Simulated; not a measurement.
# MgO (Periclase, Fm-3m): modes against biaxial strain in the (111) plane, part 2 of 3

Aim: how do the optical modes of MgO (Periclase, Fm-3m) shift and split under this strain?

DFT PBEsol, scalar-relativistic, plane waves, PAW; PAW set soft_1.

So far. Step 3 (Tight relaxation): The forces vanish by symmetry and the pressure is -0.005 GPa, within the tolerances set. The cell now holds 9.36 Å³/atom.

The database entry behind the starting cell differs from later determinations by our own check (about 0.1 % long), so it need not match the best structure at ambient conditions.

**4. Zone-centre response at rest**

The modes at rest are the reference of the series, and the response to a field gives the dielectric tensor and the Born charges.

input.yaml

```yaml
crystal:
  lattice:
    - [0.0, 2.1074832132, 2.1074832132]
    - [2.1074832132, 0.0, 2.1074832132]
    - [2.1074832132, 2.1074832132, 0.0]
  atoms:
    - { symbol: O, position: [0.5, 0.5, 0.5] }
    - { symbol: Mg, position: [0.0, 0.0, 0.0] }
kpoints:
  mp_grid: { grid: [12, 12, 12] }
hamiltonian:
  xc: pbesol
  pseudopotentials: { kind: paw, paw: { folder: soft_1 }, xc_functional: pbe }
scf:
  occupations: { method: fixed }
output:
  eigenvalues: true
phonons:
  method: dfpt
  dielectric: true
  rigid_motions: translations
```

The run is started by

```
$ dft run input.yaml --threads 4 --pin off --max-ram 10240MiB --backend cpu --events-out ev --progress --plain --runs-dir out
```

Numbers of over 12 decimals in the logs are rounded to 6 here.

Log:

```text
[...]
Crystal: 2 atoms, lattice volume = 18.721 Å³
Basis set: ecut = 420 eV, 339 PW (Γ), exchange–correlation on 40×40×40 points (8 copies of the dense FFT grid, shifted against one another)
Bands: 12, of which v1, the nominal top of the filled ones, is band 8 counted from 1 (7 counted from 0)
Symmetry: 48 space group operations
k-points: 163 of 1728 (irreducible under 8 space group operations, time reversal used)
[...]
SCF iter   1: F=—  HF=-2475.879365 eV  |F-HF|=—  |Δ(HF+E_count)|=         —  Δρ=7.14e-2  dr2=4.76e-1  ethr=3.10e-3  ⟨swp⟩=4.5  Hψ=10536  notcnv=0  defer=199
[...]
SCF iter   8: F=-2475.874240 eV  HF=-2475.874240 eV  |F-HF|=4.55e-12  |Δ(HF+E_count)|=  5.08e-10  Δρ=2.12e-7  dr2=4.35e-12  ethr=1.00e-12  ⟨swp⟩=7.0  Hψ=10568  notcnv=0
SCF 1 converged in 8 iterations: F = -2475.874240 eV  dr2 = 4.35e-12
[...]
NSCF: frozen V_eff on 1 k-points
DFPT response loops at Γ: preconditioner auto → none (the input reference at scf.mixing.eps_inf says where Resta's filter doesn't serve); β = 0.50; Broyden in place of MSR1
SCF converged after 8 iterations
Free energy (F): -2475.874240 eV
[...]
Internal energy: -2475.874240 eV  (E = F + TS)
E sigma→0 (E₀):  -2475.874240 eV
Fermi energy:    7.908777 eV
[...]
--- Band table (eV; the first three rows and the last of 163) ---
  k-point 0: bands = [... 4 lower, -9.2709, 7.9088, 7.9088, 7.9088, 12.5291, 23.5484, 23.5484, 23.5484]
  k-point 1: bands = [... 4 lower, -9.1933, 7.4306, 7.8612, 7.8612, 12.9889, 22.5704, 23.7171, 23.7171]
  k-point 2: bands = [... 4 lower, -8.9740, 6.3821, 7.7341, 7.7341, 13.9557, 21.1950, 24.1167, 24.1167]
  k-point 162: bands = [... 4 lower, -7.6378, 4.9361, 4.9361, 6.1251, 19.3973, 19.3973, 19.9585, 23.2874]
--- Phonons (Γ-DFPT): 2 representative perturbations + reference, on 163 of 1728 k-points (Σ response iterations 7) ---
  k mesh reduced under 8 symmetry operations, with k and −k counted as one. Each operation leaves every solved perturbation unchanged. A smaller set is not considered because the run solves the response to a homogeneous field
  ASR residual: 1.483e-4 → 0.000e0 eV/Å²; symmetrization residual: 1.900e-6 eV/Å²
  ASR residual per site (eV/Å²): 1.48e-4 9.83e-5
  Γ frequencies (cm⁻¹): 0.00 0.00 0.00 387.15 387.15 387.15
  ε∞ (high-frequency dielectric tensor):
        3.245086    -0.000000     0.000000
        0.000000     3.245086    -0.000000
        0.000000     0.000000     3.245086
  ε⁰ (static dielectric tensor: ions relaxed, cell fixed):
       10.374485     0.000000     0.000000
        0.000000    10.374485     0.000000
       -0.000000     0.000000    10.374485
  ε⁰ − ε∞ (ionic part):
        7.129399     0.000000    -0.000000
        0.000000     7.129399     0.000000
       -0.000000     0.000000     7.129399
  softest optical mode at Γ: 387.15 cm⁻¹; the repairs (sum rule, projections) moved no ω² at Γ by more than (1.65 cm⁻¹)²
  Born effective charges Z* (e; rows j = field, columns β = displacement):
    site 0:
        -1.98049   -0.00000    0.00000
        -0.00000   -1.98049   -0.00000
         0.00000    0.00000   -1.98049
    site 1:
         1.98049    0.00000   -0.00000
         0.00000    1.98049    0.00000
         0.00000   -0.00000    1.98049
  Z* charge neutrality: 8.726e-6 e pre-enforcement
  k-mesh period / interband length: 35.8 Å / 1.48 Å = 24.20 at k = (0.0000, 0.0000, 0.0000), direct gap 4.620 eV — 14 or more, which is no proof of convergence
  optical modes at Γ without the LO–TO term, one row a degenerate level:
      ω (cm⁻¹)  modes    IR ((D/Å)²/amu)
        387.15      3            28.1378
  optical modes at Γ + LO–TO along q̂ = [1.0000, 0.0000, 0.0000]:
      ω (cm⁻¹)  modes    IR ((D/Å)²/amu)
        387.15      2            18.7585
        692.22      1             9.3793
  optical modes at Γ + LO–TO along q̂ = [0.0000, 1.0000, 0.0000]:
      ω (cm⁻¹)  modes    IR ((D/Å)²/amu)
        387.15      2            18.7585
        692.22      1             9.3793
  optical modes at Γ + LO–TO along q̂ = [0.0000, 0.0000, 1.0000]:
      ω (cm⁻¹)  modes    IR ((D/Å)²/amu)
        387.15      2            18.7585
        692.22      1             9.3793
```

Wall time 4.6 s (4 threads of Arm Neoverse V1, shared host); peak memory 0.39 GiB.

In the SCF lines HF is the Harris–Foulkes energy and dr2 the Hartree energy of the density residual, in eV; the loop may stop once dr2 is under the threshold and the program's other checks hold. Hψ counts applications of the Hamiltonian.

Numbers from this step:

```yaml
sum_rule_residual_before_enforcement: 1.48e-4 eV/Å²
miss_of_the_charge_sum_rule: 8.73e-6 e
point_group: m-3m
highest_optical_mode_at_the_zone_centre_no_lo_to_term: 387.1 cm⁻¹
lowest_optical_zone_centre_mode: 387.1 cm⁻¹
mean_high_frequency_dielectric_constant: 3.245
largest_born_charge_third_of_the_trace: -1.980 e
mean_static_dielectric_constant: 10.37
top_of_the_zone_centre_spectrum_with_the_field: 692.2 cm⁻¹
```

Without the LO-TO term. Patterns of degenerate modes are one choice out of their space. The modes at Γ (shares of kinetic energy by element, %):

| mode | frequency (cm⁻¹) | symmetry | O % | Mg % |
| --- | --- | --- | --- | --- |
| 1 | 0.0 | acoustic | 40 | 60 |
| 2 | 0.0 | acoustic | 40 | 60 |
| 3 | 0.0 | acoustic | 40 | 60 |
| 4 | 387.1 | T1u | 60 | 40 |
| 5 | 387.1 | T1u | 60 | 40 |
| 6 | 387.1 | T1u | 60 | 40 |

Displacements in mode 6 (387.1 cm⁻¹), the largest set to 1:
```
O1   0.00  0.00  1.00
Mg2  0.00  0.00 -0.66
```

Optical modes at the zone centre, without and with the macroscopic field of the longitudinal modes; each column is sorted by frequency, so a row need not hold one and the same mode. Modes with and without the field, by row:

| rank among optical modes | no field (cm⁻¹) | q along (1, 0, 0) (cm⁻¹) |
| --- | --- | --- |
| 1 | 387.1 | 387.1 |
| 2 | 387.1 | 387.1 |
| 3 | 387.1 | 692.2 |

Born charge (rows field, columns displacement) (e), principal values of the symmetric part by kind of site:

| atom | atoms with these values | low | middle | high | mean |
| --- | --- | --- | --- | --- | --- |
| O1 | 1 | -1.98 | -1.98 | -1.98 | -1.98 |
| Mg2 | 1 | 1.98 | 1.98 | 1.98 | 1.98 |

In full for Mg2:

```
1.98 0.00 0.00
0.00 1.98 0.00
0.00 0.00 1.98
```

High-frequency dielectric tensor:

```
3.25 0.00 0.00
0.00 3.25 0.00
0.00 0.00 3.25
```

Static dielectric tensor (ions relaxed, fixed cell):

```
10.37  0.00  0.00
 0.00 10.37  0.00
 0.00  0.00 10.37
```

Transverse modes. Infrared lines, with heights relative to the strongest:

| position (cm⁻¹) | label | relative intensity |
| --- | --- | --- |
| 387 | T1u | 100 |

Before it was imposed, the acoustic sum rule was missed by 1.5e-4 eV/Å² and the charge sum rule by 8.7e-6 e. Small misses are needed for a sound result but don't prove that mesh and cutoff are converged. The lowest optical mode is real, 387 cm⁻¹.

**5. Relaxation of a member: biaxial strain of +4 % in the (111) plane**

The cell takes a biaxial strain of +4 % in the (111) plane. The strained lengths are held, while the rest of the cell and the atoms relax.

input.yaml, the sections that differ from step 4:

```yaml
crystal:
  lattice:
    - [-0.0711458596, 2.1206366821, 2.1206366821]
    - [2.1206366821, -0.0711458596, 2.1206366821]
    - [2.1206366821, 2.1206366821, -0.0711458596]
  atoms:
    - { symbol: O, position: [0.5, 0.5, 0.5] }
    - { symbol: Mg, position: [0.0, 0.0, 0.0] }
  conventional_axes: [[-1, 1, 0], [0, -1, 1], [1, 1, 1]]
output:
  forces: true
  stress: true
  eigenvalues: true
relax:
  adjacent_minimum: "off"
  f_tol: 0.001
  max_steps: 60
  cell: { stress_tol: 0.01, fix: [a, b, gamma] }
# kpoints, hamiltonian, scf: as in step 4
# phonons: removed
```

Log:

```text
[...]
Crystal: 2 atoms, lattice volume = 20.033 Å³
Basis set: ecut = 420 eV, 381 PW (Γ), exchange–correlation on 48×48×48 points (8 copies of the dense FFT grid, shifted against one another)
Bands: 12, of which v1, the nominal top of the filled ones, is band 8 counted from 1 (7 counted from 0)
Symmetry: 12 space group operations
[...]
k-points: 189 of 1728
[...]
k-point 188: bands = [... 4 lower, -8.4058, 2.9634, 6.3589, 6.3589, 14.1920, 19.4681, 21.9592, 21.9592]
--- Relaxed structure (4 steps of the walk, 4 accepted, 2 SCFs on fresh bases) ---
[...]
cell:  # Å, volume = 19.9595 Å³
    - [-0.076242, 2.115541, 2.115541]
    - [2.115541, -0.076242, 2.115541]
    - [2.115541, 2.115541, -0.076242]
  atoms:
    - { symbol: O, position: [0.500000, 0.500000, 0.500000] }
    - { symbol: Mg, position: [0, 0, 0] }
[key lines of the parts left out:]
SCF converged after 5 iterations
Free energy (F): -2475.807788 eV
Fermi energy:    7.394254 eV
P = ⅓ Tr σ = -8.8139 GPa (-88.139 kbar)
```

It took 5 s on 4 threads; peak memory 0.32 GiB.

The steps of the relaxation:

| step | energy less that of the first step (eV) | largest force component (eV/Å) | pressure (GPa) | volume (Å³) |
| --- | --- | --- | --- | --- |
| 1 | 0.0000 | 0.0000 | -9.25 | 20.03 |
| 2 | -0.0003 | 0.0000 | -8.92 | 19.98 |
| 3 | -0.0004 | 0.0000 | -8.81 | 19.96 |
| 4* | -0.0002 | 0.0000 | -8.83 | 19.96 |
| 5 | -0.0002 | 0.0000 | -8.81 | 19.96 |
| 6* | -0.0002 | 0.0000 | -8.81 | 19.96 |

Relaxation steps marked * repeat the geometry before them on a plane-wave basis chosen anew for their cell, so energy and pressure can jump there.

Forces are held to the 12 operations that the run works with; a distortion that breaks them can't arise in this run.

| conventional cell, symmetrised | before | after | change |
| --- | --- | --- | --- |
| a (Å) | 3.100 | 3.100 | -0.0 % |
| b (Å) | 3.100 | 3.100 | -0.0 % |
| c (Å) | 7.223 | 7.196 | -0.4 % |
| volume (Å³/atom) | 10.02 | 9.98 | -0.4 % |

The relaxed structure:

```xyz
2
Lattice="-0.0762 2.1155 2.1155 2.1155 -0.0762 2.1155 2.1155 2.1155 -0.0762" Properties=species:S:1:pos:R:3 pbc="T T T"
O     2.0774    2.0774    2.0774
Mg    0.0000    0.0000    0.0000
```

This step gave:

- pressure: -8.814 GPa
- gap on the k-mesh: 3.753 eV
- volume per atom: 9.980 Å³

The forces vanish by symmetry.

**6. Zone-centre modes of the member: biaxial strain of +4 % in the (111) plane**

The zone-centre modes follow for biaxial strain of +4 % in the (111) plane, with the response to a field.

input.yaml, the sections that differ from step 5:

```yaml
crystal:
  lattice:
    - [-0.0762415511, 2.1155409906, 2.1155409906]
    - [2.1155409906, -0.0762415511, 2.1155409906]
    - [2.1155409906, 2.1155409906, -0.0762415511]
  atoms:
    - { symbol: O, position: [0.5, 0.5, 0.5] }
    - { symbol: Mg, position: [0.0, 0.0, 0.0] }
output:
  eigenvalues: true
phonons:
  method: dfpt
  dielectric: true
  rigid_motions: translations
# kpoints, hamiltonian, scf: as in step 5
# relax: removed
```

Log:

```text
[...]
Crystal: 2 atoms, lattice volume = 19.959 Å³
Basis set: ecut = 420 eV, 381 PW (Γ), exchange–correlation on 48×48×48 points (8 copies of the dense FFT grid, shifted against one another)
Bands: 12, of which v1, the nominal top of the filled ones, is band 8 counted from 1 (7 counted from 0)
Symmetry: 12 space group operations
k-points: 476 of 1728 (irreducible under 2 space group operations, time reversal used)
[...]
SCF iter   1: F=—  HF=-2475.827107 eV  |F-HF|=—  |Δ(HF+E_count)|=         —  Δρ=7.20e-2  dr2=5.11e-1  ethr=3.10e-3  ⟨swp⟩=4.5  Hψ=31002  notcnv=0  defer=595
[...]
SCF iter   8: F=-2475.807788 eV  HF=-2475.807788 eV  |F-HF|=1.36e-12  |Δ(HF+E_count)|=  9.64e-11  Δρ=8.43e-8  dr2=1.15e-12  ethr=1.00e-12  ⟨swp⟩=7.1  Hψ=30039  notcnv=0
SCF 1 converged in 8 iterations: F = -2475.807788 eV  dr2 = 1.15e-12
[...]
SCF converged after 8 iterations
Free energy (F): -2475.807788 eV
[...]
Internal energy: -2475.807788 eV  (E = F + TS)
E sigma→0 (E₀):  -2475.807788 eV
Fermi energy:    7.394255 eV
[...]
--- Band table (eV; the first three rows and the last of 476) ---
  k-point 0: bands = [... 4 lower, -9.7085, 7.0401, 7.0401, 7.3943, 11.1470, 21.9382, 21.9382, 23.5252]
  k-point 1: bands = [... 4 lower, -9.6415, 6.5966, 7.0029, 7.3251, 11.6111, 21.1704, 22.1024, 23.5434]
  k-point 2: bands = [... 4 lower, -9.4527, 5.6012, 6.9029, 7.2025, 12.5798, 19.9231, 22.5116, 23.7788]
  k-point 475: bands = [... 4 lower, -8.4058, 2.9634, 6.3589, 6.3589, 14.1920, 19.4681, 21.9592, 21.9592]
[...]
ASR residual: 6.385e-5 → 0.000e0 eV/Å²; symmetrization residual: 1.423e-6 eV/Å²
  ASR residual per site (eV/Å²): 6.39e-5 2.77e-5
  Γ frequencies (cm⁻¹): 0.00 0.00 0.00 325.48 325.77 325.77
  ε∞ (high-frequency dielectric tensor):
        3.343139    -0.025143    -0.025143
       -0.025143     3.343139    -0.025143
       -0.025143    -0.025143     3.343139
  ε⁰ (static dielectric tensor: ions relaxed, cell fixed):
       13.082629    -0.163362    -0.163362
       -0.163362    13.082629    -0.163362
       -0.163362    -0.163362    13.082629
  ε⁰ − ε∞ (ionic part):
        9.739490    -0.138219    -0.138219
       -0.138219     9.739490    -0.138219
       -0.138219    -0.138219     9.739490
[...]
Born effective charges Z* (e; rows j = field, columns β = displacement):
    site 0:
        -2.01054    0.01492    0.01492
         0.01492   -2.01054    0.01492
         0.01492    0.01492   -2.01054
    site 1:
         2.01054   -0.01492   -0.01492
        -0.01492    2.01054   -0.01492
        -0.01492   -0.01492    2.01054
  Z* charge neutrality: 2.719e-6 e pre-enforcement
[...]
optical modes at Γ without the LO–TO term, one row a degenerate level:
      ω (cm⁻¹)  modes    IR ((D/Å)²/amu)
        325.48      1             9.3812
        325.77      2            19.6201
  optical modes at Γ + LO–TO along q̂ = [1.0000, 0.0000, 0.0000]:
      ω (cm⁻¹)  modes    IR ((D/Å)²/amu)
        325.57      1             9.5198
        325.77      1             9.8101
        644.25      1             9.6715
  optical modes at Γ + LO–TO along q̂ = [0.0000, 1.0000, 0.0000]:
      ω (cm⁻¹)  modes    IR ((D/Å)²/amu)
        325.57      1             9.5198
        325.77      1             9.8101
        644.25      1             9.6715
  optical modes at Γ + LO–TO along q̂ = [0.0000, 0.0000, 1.0000]:
      ω (cm⁻¹)  modes    IR ((D/Å)²/amu)
        325.57      1             9.5198
        325.77      1             9.8101
        644.25      1             9.6715
```

Run time: 12 s. Hardware: 4 threads; peak memory 0.62 GiB.

This step gave:

```yaml
sum_rule_residual_before_enforcement: 6.39e-5 eV/Å²
miss_of_the_charge_sum_rule: 2.72e-6 e
point_group: -3m
highest_optical_mode_at_the_zone_centre_no_lo_to_term: 325.8 cm⁻¹
lowest_optical_zone_centre_mode: 325.5 cm⁻¹
mean_high_frequency_dielectric_constant: 3.343
largest_born_charge_third_of_the_trace: -2.010 e
mean_static_dielectric_constant: 13.08
top_of_the_zone_centre_spectrum_with_the_field: 644.2 cm⁻¹
```

Without the LO-TO term. Patterns of degenerate modes are one choice out of their space. Modes at Γ, with each element's share of the kinetic energy:

| mode | frequency (cm⁻¹) | symmetry | O % | Mg % |
| --- | --- | --- | --- | --- |
| 1 | 0.0 | acoustic | 40 | 60 |
| 2 | 0.0 | acoustic | 40 | 60 |
| 3 | 0.0 | acoustic | 40 | 60 |
| 4 | 325.5 | A2u | 60 | 40 |
| 5 | 325.8 | Eu | 60 | 40 |
| 6 | 325.8 | Eu | 60 | 40 |

Transverse modes. Infrared lines, with heights relative to the strongest:

| position (cm⁻¹) | lines merged | relative intensity |
| --- | --- | --- |
| 326 | 2 | 100 |

Without the LO-TO term the lowest optical mode is real, 325 cm⁻¹, and the highest lies at 325.8 cm⁻¹.

Between step 4 and this run (strain 4 %) the value for the mean static dielectric tensor (ions relaxed, fixed cell) moves from 10.4 to 13.1 (+26 %).

**7. A member of the series: biaxial strain of -4 % in the (111) plane**

The cell takes a biaxial strain of -4 % in the (111) plane. The strained lengths are held, while the rest of the cell and the atoms relax.

input.yaml, the sections that differ from step 6:

```yaml
crystal:
  lattice:
    - [0.0709260449, 2.0941099297, 2.0941099297]
    - [2.0941099297, 0.0709260449, 2.0941099297]
    - [2.0941099297, 2.0941099297, 0.0709260449]
  atoms:
    - { symbol: O, position: [0.5, 0.5, 0.5] }
    - { symbol: Mg, position: [0.0, 0.0, 0.0] }
  conventional_axes: [[-1, 1, 0], [0, -1, 1], [1, 1, 1]]
output:
  forces: true
  stress: true
  eigenvalues: true
relax:
  adjacent_minimum: "off"
  f_tol: 0.001
  max_steps: 60
  cell: { stress_tol: 0.01, fix: [a, b, gamma] }
# kpoints, hamiltonian, scf: as in step 6
# phonons: removed
```

Log:

```text
[...]
Crystal: 2 atoms, lattice volume = 17.434 Å³
Basis set: ecut = 420 eV, 333 PW (Γ), exchange–correlation on 40×40×40 points (8 copies of the dense FFT grid, shifted against one another)
Bands: 12, of which v1, the nominal top of the filled ones, is band 8 counted from 1 (7 counted from 0)
Symmetry: 12 space group operations
[...]
k-points: 189 of 1728
[...]
k-point 188: bands = [... 4 lower, -7.3670, 3.6154, 8.3190, 8.3190, 17.3674, 21.3927, 26.4742, 26.4742]
--- Relaxed structure (4 steps of the walk, 4 accepted, 2 SCFs on fresh bases) ---
[...]
cell:  # Å, volume = 17.4946 Å³
    - [0.075871, 2.099055, 2.099055]
    - [2.099055, 0.075871, 2.099055]
    - [2.099055, 2.099055, 0.075871]
  atoms:
    - { symbol: O, position: [0.500000, 0.500000, 0.500000] }
    - { symbol: Mg, position: [0, 0, 0] }
[key lines of the parts left out:]
SCF converged after 5 iterations
Free energy (F): -2475.794207 eV
Fermi energy:    8.944568 eV
P = ⅓ Tr σ = 12.2882 GPa (122.882 kbar)
```

Run time: 4.7 s. Hardware: 4 threads; peak memory 0.31 GiB.

Step by step:

| step | energy less that of the first step (eV) | largest force component (eV/Å) | pressure (GPa) | volume (Å³) |
| --- | --- | --- | --- | --- |
| 1 | 0.0000 | 0.0000 | 13.00 | 17.43 |
| 2 | -0.0001 | 0.0000 | 12.56 | 17.47 |
| 3 | -0.0001 | 0.0000 | 12.29 | 17.49 |
| 4* | -0.0003 | 0.0000 | 12.30 | 17.49 |
| 5 | -0.0003 | 0.0000 | 12.29 | 17.49 |
| 6* | -0.0003 | 0.0000 | 12.29 | 17.49 |

Relaxation steps marked * repeat the geometry before them on a plane-wave basis chosen anew for their cell, so energy and pressure can jump there.

Forces are held to the 12 operations that the run works with; a distortion that breaks them can't arise in this run.

| conventional cell, symmetrised | before | after | change |
| --- | --- | --- | --- |
| a (Å) | 2.861 | 2.861 | +0.0 % |
| b (Å) | 2.861 | 2.861 | +0.0 % |
| c (Å) | 7.377 | 7.403 | +0.3 % |
| volume (Å³/atom) | 8.72 | 8.75 | +0.3 % |

Final coordinates:

```xyz
2
Lattice="0.0759 2.0991 2.0991 2.0991 0.0759 2.0991 2.0991 2.0991 0.0759" Properties=species:S:1:pos:R:3 pbc="T T T"
O     2.1370    2.1370    2.1370
Mg    0.0000    0.0000    0.0000
```

This step gave:

```
pressure          : 12.29 GPa
gap on the k-mesh : 5.079 eV
volume per atom   : 8.747 Å³
```

The forces vanish by symmetry.

(Part 2 of 3 ends here.)

[Logs are printed without paths, hosts, clocks, repeated set-up lines and the standing remarks that a program may print on its own settings, such as how far it seeks lower states.]

[Hosts, paths, dates, database ids (printed as entryN), source tags and the programs' standing remarks are cut or masked in the printed files.]
